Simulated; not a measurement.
# H_i (bond centre, by P) (+1) in a 54-atom cell of BP (F-43m), part 2 of 3

Aim: the structure, spin and electronic states of H_i (bond centre, by P) in BP (F-43m) with charge +1. The model is a cell of 54 host atoms with 1 H put in.

Plane-wave PAW DFT, r2SCAN; relaxation and single points of a defect supercell at fixed charge in a uniform background.

So far: Set-up; Relaxation, r2SCAN.

### Step 3. Single point on the relaxed structure

Level of this step: plane-wave PAW DFT, r2SCAN; single point of a charged defect supercell on the structure relaxed with r2SCAN.

This run also reports how far each state near the gap is spread.

Input file qp1.point/input.yaml:

```yaml
crystal:
  checkpoint: "../qp1.relax.run"
  host: checkpoint
total_charge: 1
basis:
  ecutwfc: 500
  xc_grid: 2
hamiltonian:
  xc: r2scan
kpoints:
  mp_grid: { grid: [2, 2, 2], shift: [0.5, 0.5, 0.5] }
scf:
  occupations: { method: fixed }
  max_iter: 60
output:
  forces: true
  eigenvalues: true
  charged_corrections:
    epsilon: 9.31
    static_epsilon: 9.42
    defect_position: [0.291667, 0.625, 0.625]
  eigenstates: { localisation: true }
  populations: true
  band_densities: [{ bands: [v1, v1] }, { bands: [c1, c1] }]
  write_density: true
  write_potential: true
  volumetric_format: npy
checkpoint:
  read: "../qp1.relax.run"
  write: "../qp1.point.run"
  compress: false
  write_wavefunctions: false
  write_every: 100000
```

Run with:

```console
$ dft run input.yaml --threads 4 --pin off --max-ram 7536MiB --backend cpu --events-out ev --progress --plain --runs-dir out
```

Numbers of over 12 decimals in the logs are rounded to 6 here.

What it wrote:

```text
[...]
crystal.checkpoint: the structure is that of <dir>, a `relax` run, at its step 16: its result, under r2scan at a charge of 1 e; 55 atoms read, 0 with a starting moment; crystal.structure_sha256 for this input is
[...]
Crystal: 55 atoms, lattice volume = 630.197 Å³
Basis set: ecut = 500 eV, 16049 PW (Γ), exchange–correlation on 144×144×144 points (8 copies of the dense FFT grid, shifted against one another)
Bands: 163, of which v1, the nominal top of the filled ones, is band 108 counted from 1 (107 counted from 0)
Symmetry: 1 space group operations
[...]
k-points: 4 of 8 (time reversal used)
[...]
SCF iter   1: F=—  HF=-24773.963748 eV  |F-HF|=—  |Δ(HF+E_count)|=         —  Δρ=5.41e-7  dr2=1.43e-9  dr2_τ=6.46e-11  ethr=2.10e-12  ⟨swp⟩=3.0  Hψ=1527  notcnv=0
[...]
SCF iter   2: F=-24773.963748 eV  HF=-24773.963748 eV  |F-HF|=3.57e-10  |Δ(HF+E_count)|=  5.49e-10  Δρ=3.12e-7  dr2=4.09e-10  dr2_τ=1.57e-11  ethr=1.00e-12  ⟨swp⟩=7.5  Hψ=2832  notcnv=0
SCF 1 converged in 2 iterations: F = -24773.963748 eV  dr2 = 4.09e-10
[...]
SCF converged after 2 iterations
Free energy (F): -24773.963748 eV
[...]
Internal energy: -24773.963748 eV  (E = F + TS)
E sigma→0 (E₀):  -24773.963748 eV
Fermi energy:    9.005666 eV
[...]
--- Forces (eV/Å), atoms counted from 1 ---
  atom   1  B     -0.00021940     0.00094961     0.00069057
  atom   2  P     -0.00045053     0.00011783    -0.00087645
  [... 7 atoms left out ...]
  atom  10  P      0.00302603     0.00275465     0.00393927
  [... 1 atom left out ...]
  atom  12  P     -0.00526693    -0.00472327     0.00149580
  [... 3 atoms left out ...]
  atom  16  P     -0.00340048     0.00167638    -0.00356030
  atom  17  B      0.00293957    -0.00086563    -0.00019521
  [... 10 atoms left out ...]
  atom  28  P      0.00096433     0.00281579     0.00226000
  atom  29  B     -0.00010573     0.00084526     0.00161658
  [... 3 atoms left out ...]
  atom  33  B      0.00137485     0.00265714    -0.00056241
  [... 1 atom left out ...]
  atom  35  B     -0.00054560     0.00064098     0.00148955
  [... 11 atoms left out ...]
  atom  47  B     -0.00090831    -0.00067689    -0.00022265
  [... 7 atoms left out ...]
  atom  55  H      0.00580602     0.00006956    -0.00090151
  max |Σ_I F_I| component: 3.90e-3 eV/Å
--- Charged-cell corrections in eV (Makov–Payne, q = +1.000 e, ε = 9.310 of the electrons, 9.420 with the ions) ---
[...]
E_corr1          = +0.260527  (monopole, q²α_M/2εL)
  F Makov-Payne    = n/a  (the rows are of the electrons' constant alone; dft place-levels tells what screens the charge)
[...]
--- Band table (eV) ---
[...]
[... further k-points left out ...]
--- Löwdin populations: 55 sites ---
  site symbol       q [e]
     0      B      3.6791
     1      P      4.2318
  [... 7 atoms left out ...]
     9      P      4.1042
  [... 1 atom left out ...]
    11      P      4.2264
  [... 3 atoms left out ...]
    15      P      4.2264
    16      B      3.6922
  [... 10 atoms left out ...]
    27      P      4.2095
    28      B      3.6938
  [... 3 atoms left out ...]
    32      B      3.6932
  [... 1 atom left out ...]
    34      B      3.5093
  [... 11 atoms left out ...]
    46      B      3.6800
  [... 7 atoms left out ...]
    54      H      0.9291
  spilling = 0.008445 (of n_electrons = 216.000000)
--- Band densities, each state counted as filled ---
  window                                       electrons  max residual (eV)  cut levels
  bands: [v1, v1]                               2.000000             3.3e-9           0
  bands: [c1, c1]                               2.000000             1.4e-5           0
```

It took 27 s on 4 threads of Arm Neoverse V1, shared host; peak memory 2.6 GiB; 1.8 min of CPU time.

From eigenstates.tsv, first k-point; energies on the run's zero. The participation number counts the atoms that a state is spread over, of 55; bands count from 0.

| spin | band | energy (eV) | occupation | participation | largest share on | share |
| --- | --- | --- | --- | --- | --- | --- |
| both | 102 | 7.739 | 2.00 | 46.8 | B51 | 0.03 |
| both | 103 | 8.055 | 2.00 | 52.9 | B45 | 0.03 |
| both | 104 | 8.057 | 2.00 | 53.0 | B3 | 0.03 |
| both | 105 | 8.236 | 2.00 | 52.5 | B9 | 0.03 |
| both | 106 | 9.004 | 2.00 | 52.8 | B1 | 0.02 |
| both | 107 | 9.006 | 2.00 | 52.7 | B27 | 0.02 |
| both | 108 | 10.435 | 0.00 | 14.8 | P10 | 0.20 |
| both | 109 | 11.072 | 0.00 | 53.8 | P10 | 0.03 |
| both | 110 | 11.102 | 0.00 | 53.9 | P10 | 0.02 |
| both | 111 | 11.135 | 0.00 | 43.7 | B35 | 0.07 |
| both | 112 | 11.430 | 0.00 | 51.9 | B17 | 0.03 |

Under r2SCAN at the first k-point of a 2×2×2 shifted mesh, the highest filled state is spread over 53 of 55 atoms, and the lowest empty one, 1.43 eV above it, is spread over 15 of 55 atoms.

Valence electrons by atom (Löwdin), nearest atoms first, with the excess over far atoms of the same element, which can also hold differences between inequivalent host sites (the log counts sites from 0):

| atom | distance from the centre (Å) | electrons | excess |
| --- | --- | --- | --- |
| H55 | 0.53 | 0.929 | - |
| B35 | 1.26 | 3.509 | -0.169 |
| P10 | 1.28 | 4.104 | -0.125 |
| P12 | 2.50 | 4.226 | -0.003 |
| B17 | 2.50 | 3.692 | 0.014 |
| P16 | 2.51 | 4.226 | -0.003 |
| B29 | 2.53 | 3.694 | 0.015 |
| B33 | 2.54 | 3.693 | 0.015 |

Smooth density of the highest filled band in the ac plane at fractional y = 0.625, through the centre, with atoms of P and B and H within 0.45 Å of it.

Ten steps, logarithmic in the rise over the least value, from '_' (0.01 × 1e-2 Å⁻³) to '@' (2.04 × 1e-2 Å⁻³), each cell a mean:
```
**%%@@@@@@%%==....**@@@@@@@@%%++....**%%@@@@@@%%==....
--**%%@@@@%%++....--**%%@@@@@@**::..--**%%@@@@%%++::..
::--++######**++==::--++##%%%%****++--::++**####**++++
++::..--==++**####++::::==++**##%%%%**--..--==**##%%##
##==..__..--**##%%**==....::==##%%@@##++::__::==##%%%%
##++--..__..==##%%##++--::..--**%%@@%%**--::__--**%%%%
%%**++==::..::++**####**++==::==##%%%%##**++==::==**%%
##%%####++--..::--++%%%%%%##++::==++##%%%%%%##++--==++
==##%%%%%%**::..__--**%%%%%%##==::..==%%@@@@@@##==::::
..++##%%%%##--::....==**##%%##++::::::++%%@@@@%%++::--
--::==**##**======::..--++********++--::++**####****++
**--..--==++**##**==..__::--++##%%%%**--..--==**##%%%%
##==..__::==######++::____..==##%%%%##==::__::==##%%%%
##++--::__::++####**==--::..--**%%%%##++--::..--**%%%%
%%##**++==::--**####****++==::==**%%%%##**++==::==##%%
%%@@@@%%##++::--++##%%%%%%##++--==**%%@@@@%%##++--==**
**@@@@@@@@%%++::::**@@@@@@@@##==::::**@@@@@@@@##==::::
--##%%@@@@%%++::..--**%%@@@@%%++--::--**%%@@@@%%++::..
::--++##%%##**++==::--++**####****++----++######**++++
++::::==++**##%%##++::::--==**##%%##++::::--==++##%%##
##==..__::==##%%%%##==..__::==##%%%%##==..__::==##%%%%
##++--::__::**%%%%##++--::..--++%%%%##++--::..--**%%%%
%%##**++==..==**%%%%##**++==::--**%%%%##**++==::==##%%
##@@%%%%##++::--++##@@@@%%##++::--++##%%%%%%##++::--++
```
Columns run along a (9.6 Å), rows up along c (9.6 Å). Atoms in or near the plane, at fractional coordinates: P at (0.25, 0.25), P at (0.24, 0.57), P at (0.25, 0.92), B at (0.00, 0.00), B at (0.00, 0.33), B at (0.99, 0.67), P at (0.58, 0.25), P at (0.59, 0.58), P at (0.58, 0.92), B at (0.33, 0.00), B at (0.33, 0.33), B at (0.34, 0.68), P at (0.91, 0.25), P at (0.92, 0.58) and more.

Smooth density of the lowest empty band in the ac plane at fractional y = 0.625, through the centre, with atoms of P and B and H within 0.45 Å of it.

Ten steps, logarithmic in the rise over the least value, from '0' (0.00 Å⁻³) to '9' (0.18 Å⁻³), each cell a mean:
```
232102332211111000111100001
122100121100001000011111110
001111012221112100001112321
100012312333222211100111232
101112442344332111211011111
112211465345543111332112211
123442378745554222354223443
223566469984455324456434555
312478757997445424556545665
334458986897534324555544565
235665787566533214544333343
135776578632322212343211232
024677546641001111122200122
113456533542000122111110012
111234322332000022211110012
111111112221110012210010011
221111344421122101110000001
111222355531023200110000001
011122245532012210000000000
000002333321111100000000000
000001344210001100110000000
000112345421000011111000000
110122345542100011221100001
221023344333211001222100001
```
Columns run along a (9.6 Å), rows up along c (9.6 Å). Atoms in or near the plane, at fractional coordinates: P at (0.25, 0.25), P at (0.24, 0.57), P at (0.25, 0.92), B at (0.00, 0.00), B at (0.00, 0.33), B at (0.99, 0.67), P at (0.58, 0.25), P at (0.59, 0.58), P at (0.58, 0.92), B at (0.33, 0.00), B at (0.33, 0.33), B at (0.34, 0.68), P at (0.91, 0.25), P at (0.92, 0.58) and more.

Valence density in the ac plane at fractional y = 0.625, through the centre, with atoms of P and B and H within 0.45 Å of it. It is the smooth field of the valence electrons, not physical close to the nuclei.

Ten even steps from '_' (0.1 e/Å³) to '@' (1.3 e/Å³), each cell a mean:
```
++==++****==++****++==++****==++****++==++****==++****
==----++**==::++**==----++**==::++**==----++**==::++**
--....::--==::--==--::..::====::--==--::..::====::--==
--..____..--++**++--..____..--++++++--..____..--++++++
--..______..--****==::______..--****==..______..--****
==::________..--++++--..______::==++==::..______::==**
++--::..______::==++==--::....::--++++==::......::--++
======--::....::--==++++====----==++====++==------==++
++++****++------++**++++****++==****++==++****==++****
==--==****==--==**@@##====++++::==**++----++**==--++**
--::::--++----==++++++::::--==--::====::..::====::--==
--..__..::==++++==::..____..::==++++--..____..--++++++
--..______::++**++::..______..--****==..______..--****
==::______..--++**==..________::==++==::..______::==**
++--::......::==++++--::......::--++====::......::--++
======--------==++======--------==++========------==++
++++++**++==++****++++++**++==++****++==++****==++****
==----++**==--++**==--==++**==::++**==----++**==::++**
--::..::====::--==--::..::====::--==--....::====::--==
--..____..--++++++--..____..--++++++--..____..--++++++
--..______..==****--..______..--****--..______..--****
==::________::==**==::________::==++==::________::==**
++==::......::--++++==::......::--++++==::......::--++
========------==++========------==++========------==++
```
Columns run along a (9.6 Å), rows up along c (9.6 Å). Atoms in or near the plane, at fractional coordinates: P at (0.25, 0.25), P at (0.24, 0.57), P at (0.25, 0.92), B at (0.00, 0.00), B at (0.00, 0.33), B at (0.99, 0.67), P at (0.58, 0.25), P at (0.59, 0.58), P at (0.58, 0.92), B at (0.33, 0.00), B at (0.33, 0.33), B at (0.34, 0.68), P at (0.91, 0.25), P at (0.92, 0.58) and more.

(Part 2 of 3 ends here.)

[Logs are printed without paths, hosts, clocks, repeated set-up lines and the standing remarks that a program may print on its own settings, such as how far it seeks lower states.]

[Hosts, paths, dates, database ids (printed as entryN), source tags and the programs' standing remarks are cut or masked in the printed files.]

[A defect's name tells the site on which it was built; relaxed atoms can leave that site.]

[For some hosts the program warned that the k-mesh of the response run may be too coarse for force constants and the static dielectric constant; such warnings are not shown here.]
